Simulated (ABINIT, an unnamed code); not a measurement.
# How the form of the self-energy moves the gap of NaCl (Fm-3m), part 2 of 2

How much does the gap of NaCl (Fm-3m) depend on the approximation to the self-energy?

ABINIT 10.8.3.22 (patched build); PBE and many-body steps on it, plane waves. Known limits of the many-body steps: not at the basis limit; coarse k mesh.

So far. Step 6 (G0W0, von der Linden-Horsch plasmon pole): Against G0W0 in ABINIT (4×4×4 mesh, 37 bands, screening to 114.3 eV, Godby-Needs plasmon pole), the gap moves by +0.143 eV. Step 7 (One-shot COHSEX): Against G0W0 in ABINIT (4×4×4 mesh, 37 bands, screening to 114.3 eV, Godby-Needs plasmon pole), the gap moves by +1.439 eV.

The database entry behind the starting cell differs from later determinations by our own check (an axis about 0.4 % short against later determinations), so it need not match the best structure at ambient conditions.

**8. One-shot Hartree-Fock**

This step: one-shot Hartree-Fock on PBE, plane waves, norm-conserving pseudopotentials.

Contents of run.abi:

```
acell 3*1.0 Angstrom
rprim 
  0.000000000000 2.810000000000 2.810000000000
  2.810000000000 0.000000000000 2.810000000000
  2.810000000000 2.810000000000 0.000000000000
ntypat 2
znucl 11 17
natom 2
typat 1 2
xred 
  0.000000000000 0.000000000000 0.000000000000
  0.500000000000 0.500000000000 0.500000000000
pp_dirpath "pseudos"
pseudos "Na.upf, Cl.upf"
ecut 38
ngkpt 4 4 4
nshiftk 1
shiftk 0 0 0
kptopt 1
chksymbreak 0
istwfk *1
occopt 1
irdwfk 1
optdriver 4
nband 12
gwcalctyp 5
ecutsigx 38
symsigma 1
nkptgw 1
kptgw 
  0.0000000000 0.0000000000 0.0000000000
bdgw 
  6 12
ixc_sigma 40
indata_prefix "in"
outdata_prefix "out"
tmpdata_prefix "tmp"
```

Started as:

```console
$ abinit run.abi > log
```

Numbers of over 12 decimals in the logs are rounded to 6 here.

What it wrote:

```text
.Version 10.8.3.22 of ABINIT. v10.8.2 released Aug 2026.

 Symmetries : space group Fm -3 m (#225); Bravais cF (face-center cubic)
[... echo of the input left out ...]
== DATASET  1 ==================================================================
-   mpi_nproc: 1, omp_nthreads: -1 (-1 if OMP is not activated)

--- !DatasetInfo
iteration_state: {dtset: 1, }
dimensions: {natom: 2, nkpt: 8, mband: 12, nsppol: 1, nspinor: 1, nspden: 1, mpw: 3383, }
cutoff_energies: {ecut:  38.0, pawecutdg:  -1.0, }
[...]
10  10.523  -8.376  -3.599   0.000   1.000   0.000  -3.599   4.777  15.301
       11  10.523  -8.376  -3.599   0.000   1.000   0.000  -3.599   4.777  15.301
       12  10.523  -8.376  -3.599   0.000   1.000   0.000  -3.599   4.777  15.301

== END DATASET(S) ==============================================================
================================================================================

 -outvars: echo values of variables after computation  --------
           etotal      0.0000000000E+00
            nband          12
             nkpt           8
          spgroup         225
 [... the other variables as echoed above ...]

 Calculation completed.
```

Numbers from this step:

* quasiparticle gap on the points computed: 13.60 eV
* starting gap on the mesh: 5.150 eV
* k of the valence top: 0, 0, 0
* k of the conduction bottom: 0, 0, 0
* least direct quasiparticle gap on the computed points: 13.60 eV

Against G0W0 in ABINIT (4×4×4 mesh, 37 bands, screening to 114.3 eV, Godby-Needs plasmon pole), the gap moves by +5.681 eV.

**9. Screening, 4×4×4 mesh, 37 bands, screening to 114.3 eV**

This step: RPA screening on PBE, plane waves, norm-conserving pseudopotentials.

Edit run.abi of step 8 so:

```diff
@@ -23,13 +23,14 @@
 irdwfk 1
-optdriver 4
-nband 12
-gwcalctyp 5
-ecutsigx 38
-symsigma 1
-nkptgw 1
-kptgw 
-  0.0000000000 0.0000000000 0.0000000000
-bdgw 
-  6 12
-ixc_sigma 40
+optdriver 3
+nband 37
+ecuteps 4.2
+inclvkb 2
+awtr 1
+symchi 1
+gwcalctyp 2
+nfreqre 16
+freqremax 40 eV
+nfreqim 8
+spmeth 1
+nomegasf 120
 indata_prefix "in"
```

Started as:

```console
$ abinit run.abi > log
```

What it wrote:

```text
.Version 10.8.3.22 of ABINIT. v10.8.2 released Aug 2026.

 Symmetries : space group Fm -3 m (#225); Bravais cF (face-center cubic)
[... echo of the input left out ...]
== DATASET  1 ==================================================================
-   mpi_nproc: 1, omp_nthreads: -1 (-1 if OMP is not activated)

--- !DatasetInfo
iteration_state: {dtset: 1, }
dimensions: {natom: 2, nkpt: 8, mband: 37, nsppol: 1, nspinor: 1, nspden: 1, mpw: 3383, }
cutoff_energies: {ecut:  38.0, pawecutdg:  -1.0, }
electrons: {nelect:   1.60000000E+01, charge:   0.00000000E+00, occopt:   1.00000000E+00, tsmear:   1.00000000E-02, }

 SCREENING: Calculation of the susceptibility and dielectric matrices

 Based on a program developped by R.W. Godby, V. Olevano, G. Onida, and L. Reining.
 Incorporated in ABINIT by V. Olevano, G.-M. Rignanese, and M. Torrent.
.Using double precision arithmetic ; gwpc =  8

[... cell and pseudopotentials left out ...]
--------------------------------------------------------------------------------

 ==== K-mesh for the wavefunctions ====
 Number of points in the irreducible wedge :     8
[... list of points left out ...]
 Together with 48 symmetry operations and time-reversal symmetry
 yields    64 points in the full Brillouin Zone.

 ==== Q-mesh for the screening function ====
 Number of points in the irreducible wedge :     8
[... list of points left out ...]
 Together with 48 symmetry operations and time-reversal symmetry
 yields    64 points in the full Brillouin Zone.

 setmesh: FFT mesh size selected  =    27x   27x   27
          total number of points  =        19683

 vcoul_init : cutoff-mode = AUXILIARY_FUNCTION
 q-points for optical limit:   1
     1)      0.000010    0.000020    0.000030

- screening: taking advantage of time-reversal symmetry
- Maximum band index for partially occupied states nbvw = 8
- Remaining bands to be divided among processors   nbcw = 29
- Number of bands treated by each node ~29

 Number of electrons calculated from density =   16.0000; Expected =   16.0000
 average of density, n =  0.053429
 r_s =    1.6471
 omega_plasma =   22.2968 [eV]

 calculating chi0 at frequencies [eV] :
  1    0.000000E+00    0.000000E+00
  2    2.666667E+00    0.000000E+00
  3    5.333333E+00    0.000000E+00
[...]
23    0.000000E+00    5.678611E+01
 24    0.000000E+00    7.995545E+01

--------------------------------------------------------------------------------
  q-point number  1        q = ( 0.000000, 0.000000, 0.000000) [r.l.u.]
--------------------------------------------------------------------------------
[... chi0 elements left out ...]
  [... further frequencies ...]

 No. of calculated frequencies >  15, stop printing
 For q-point:  0.000010 0.000020 0.000030
  dielectric constant =   2.3629
  dielectric constant without local fields =   2.7780

  Average fulfillment of the sum rule on Im[epsilon] for q-point    1 :     35.73  [%]
[... wings left out ...]
  q-point number  2        q = ( 0.250000, 0.000000, 0.000000) [r.l.u.]
--------------------------------------------------------------------------------
[... chi0 elements left out ...]
  [... further frequencies ...]

 No. of calculated frequencies >  15, stop printing
  Average fulfillment of the sum rule on Im[epsilon] for q-point    2 :     49.23  [%]

 [... 6 further q-points ...]
```

Numbers from this step:

* ε∞ with local fields, on this mesh, along the program's q direction: 2.363
* the same without local fields: 2.778
* plasma frequency: 22.30 eV
* plane waves in the screening matrix: 113

**10. G0W0, contour deformation**

This step: G0W0 on PBE, plane waves, norm-conserving pseudopotentials.

Edit run.abi of step 9 so:

```diff
@@ -23,14 +23,14 @@
 irdwfk 1
-optdriver 3
+optdriver 4
 nband 37
+gwcalctyp 2
+ecutsigx 38
+symsigma 1
+nkptgw 1
+kptgw 
+  0.0000000000 0.0000000000 0.0000000000
+bdgw 
+  6 12
 ecuteps 4.2
-inclvkb 2
-awtr 1
-symchi 1
-gwcalctyp 2
-nfreqre 16
-freqremax 40 eV
-nfreqim 8
-spmeth 1
-nomegasf 120
+irdscr 1
 indata_prefix "in"
```

Started as:

```console
$ abinit run.abi > log
```

What it wrote:

```text
.Version 10.8.3.22 of ABINIT. v10.8.2 released Aug 2026.

 Symmetries : space group Fm -3 m (#225); Bravais cF (face-center cubic)
[... echo of the input left out ...]
== DATASET  1 ==================================================================
-   mpi_nproc: 1, omp_nthreads: -1 (-1 if OMP is not activated)

--- !DatasetInfo
iteration_state: {dtset: 1, }
dimensions: {natom: 2, nkpt: 8, mband: 37, nsppol: 1, nspinor: 1, nspden: 1, mpw: 3383, }
cutoff_energies: {ecut:  38.0, pawecutdg:  -1.0, }
[...]
7  -0.539 -14.493 -18.927   2.387   0.800  -0.250 -16.130  -1.636  -2.175
[...]
12  10.523  -8.376  -3.599  -2.824   0.846  -0.182  -6.724   1.653  12.176
       12   0.000   0.000   0.000  -0.004   0.000   0.000  -0.003  -0.003  -0.003

== END DATASET(S) ==============================================================
================================================================================

 -outvars: echo values of variables after computation  --------
           etotal      0.0000000000E+00
            nband          37
             nkpt           8
          spgroup         225
 [... the other variables as echoed above ...]

 Calculation completed.
```

This step gave:

- G0W0 gap on the points computed: 7.876 eV
- starting gap on the mesh: 5.150 eV
- k of the valence top: 0, 0, 0
- k of the conduction bottom: 0, 0, 0
- least direct G0W0 gap on the computed points: 7.876 eV

Against G0W0 in ABINIT (4×4×4 mesh, 37 bands, screening to 114.3 eV, Godby-Needs plasmon pole), the gap moves by −0.041 eV.

**11. Side by side**

```csv
run,mesh,bands,screening cutoff (eV),DFT gap (eV),gap on the mesh (eV),direct (eV),ε∞ used
"G0W0, Godby-Needs plasmon pole",4×4×4,37,114.3,5.150,7.917,7.917,2.36
"G0W0, Hybertsen-Louie plasmon pole",4×4×4,37,114.3,5.150,7.971,7.971,2.36
"G0W0, von der Linden-Horsch plasmon pole",4×4×4,37,114.3,5.150,8.060,8.060,2.36
one-shot COHSEX,4×4×4,37,114.3,5.150,9.356,9.356,2.36
one-shot Hartree-Fock,4×4×4,-,-,5.150,13.598,13.598,-
"G0W0, contour deformation",4×4×4,37,114.3,5.150,7.876,7.876,2.36
```

**12. Summary of results**

- G0W0, Godby-Needs plasmon pole: 7.917 eV
- G0W0, Hybertsen-Louie plasmon pole: 7.971 eV
- G0W0, von der Linden-Horsch plasmon pole: 8.060 eV
- one-shot COHSEX: 9.356 eV
- one-shot Hartree-Fock: 13.598 eV
- G0W0, contour deformation: 7.876 eV
- known limits: not at the basis limit; coarse k mesh

What this shows: G0W0, Hybertsen-Louie plasmon pole: +0.054 eV against G0W0, Godby-Needs plasmon pole. G0W0, von der Linden-Horsch plasmon pole: +0.143 eV against G0W0, Godby-Needs plasmon pole. One-shot COHSEX: +1.439 eV against G0W0, Godby-Needs plasmon pole. One-shot Hartree-Fock: +5.681 eV against G0W0, Godby-Needs plasmon pole. G0W0, contour deformation: −0.041 eV against G0W0, Godby-Needs plasmon pole. Bare exchange alone opens the gap to 13.60 eV; against G0W0, correlation takes back 5.68 eV. Static COHSEX lies above G0W0: it lacks the factor Z and overstates the Coulomb hole of the filled states. Bands and cutoff are finite, so the gap is not at the basis limit. The miss can reach some tenths of an eV and take either sign; the mesh is an error of its own. In the G0W0 runs levels were corrected at 1 k point alone, so a gap called «on the mesh» is the least over those, and an edge elsewhere would be missed. The 4×4×4 mesh is coarse for this cell, which bears on the long-range parts of exchange and screening.

[Paths, hosts, dates, memory and timing lines, banners, echoed tables and standing remarks are left out of the program output.]

[Logs are printed without paths, hosts, clocks, repeated set-up lines and the standing remarks that a program may print on its own settings, such as how far it seeks lower states.]

[Runs of the session that timed out or met a known fault of the program may be left out.]

[Hosts, paths, dates, database ids (printed as entryN), source tags and the programs' standing remarks are cut or masked in the printed files.]

[G0W0 gaps are taken among the corrected bands and points alone; a level outside them can change the order at an edge.]

[Where the unnamed code stands beside ABINIT at settings called matched, ABINIT's density can come from a denser mesh and the files from another edition; pairs whose starting gaps differed by over 0.03 eV were left out, so agreement reads better than it is.]
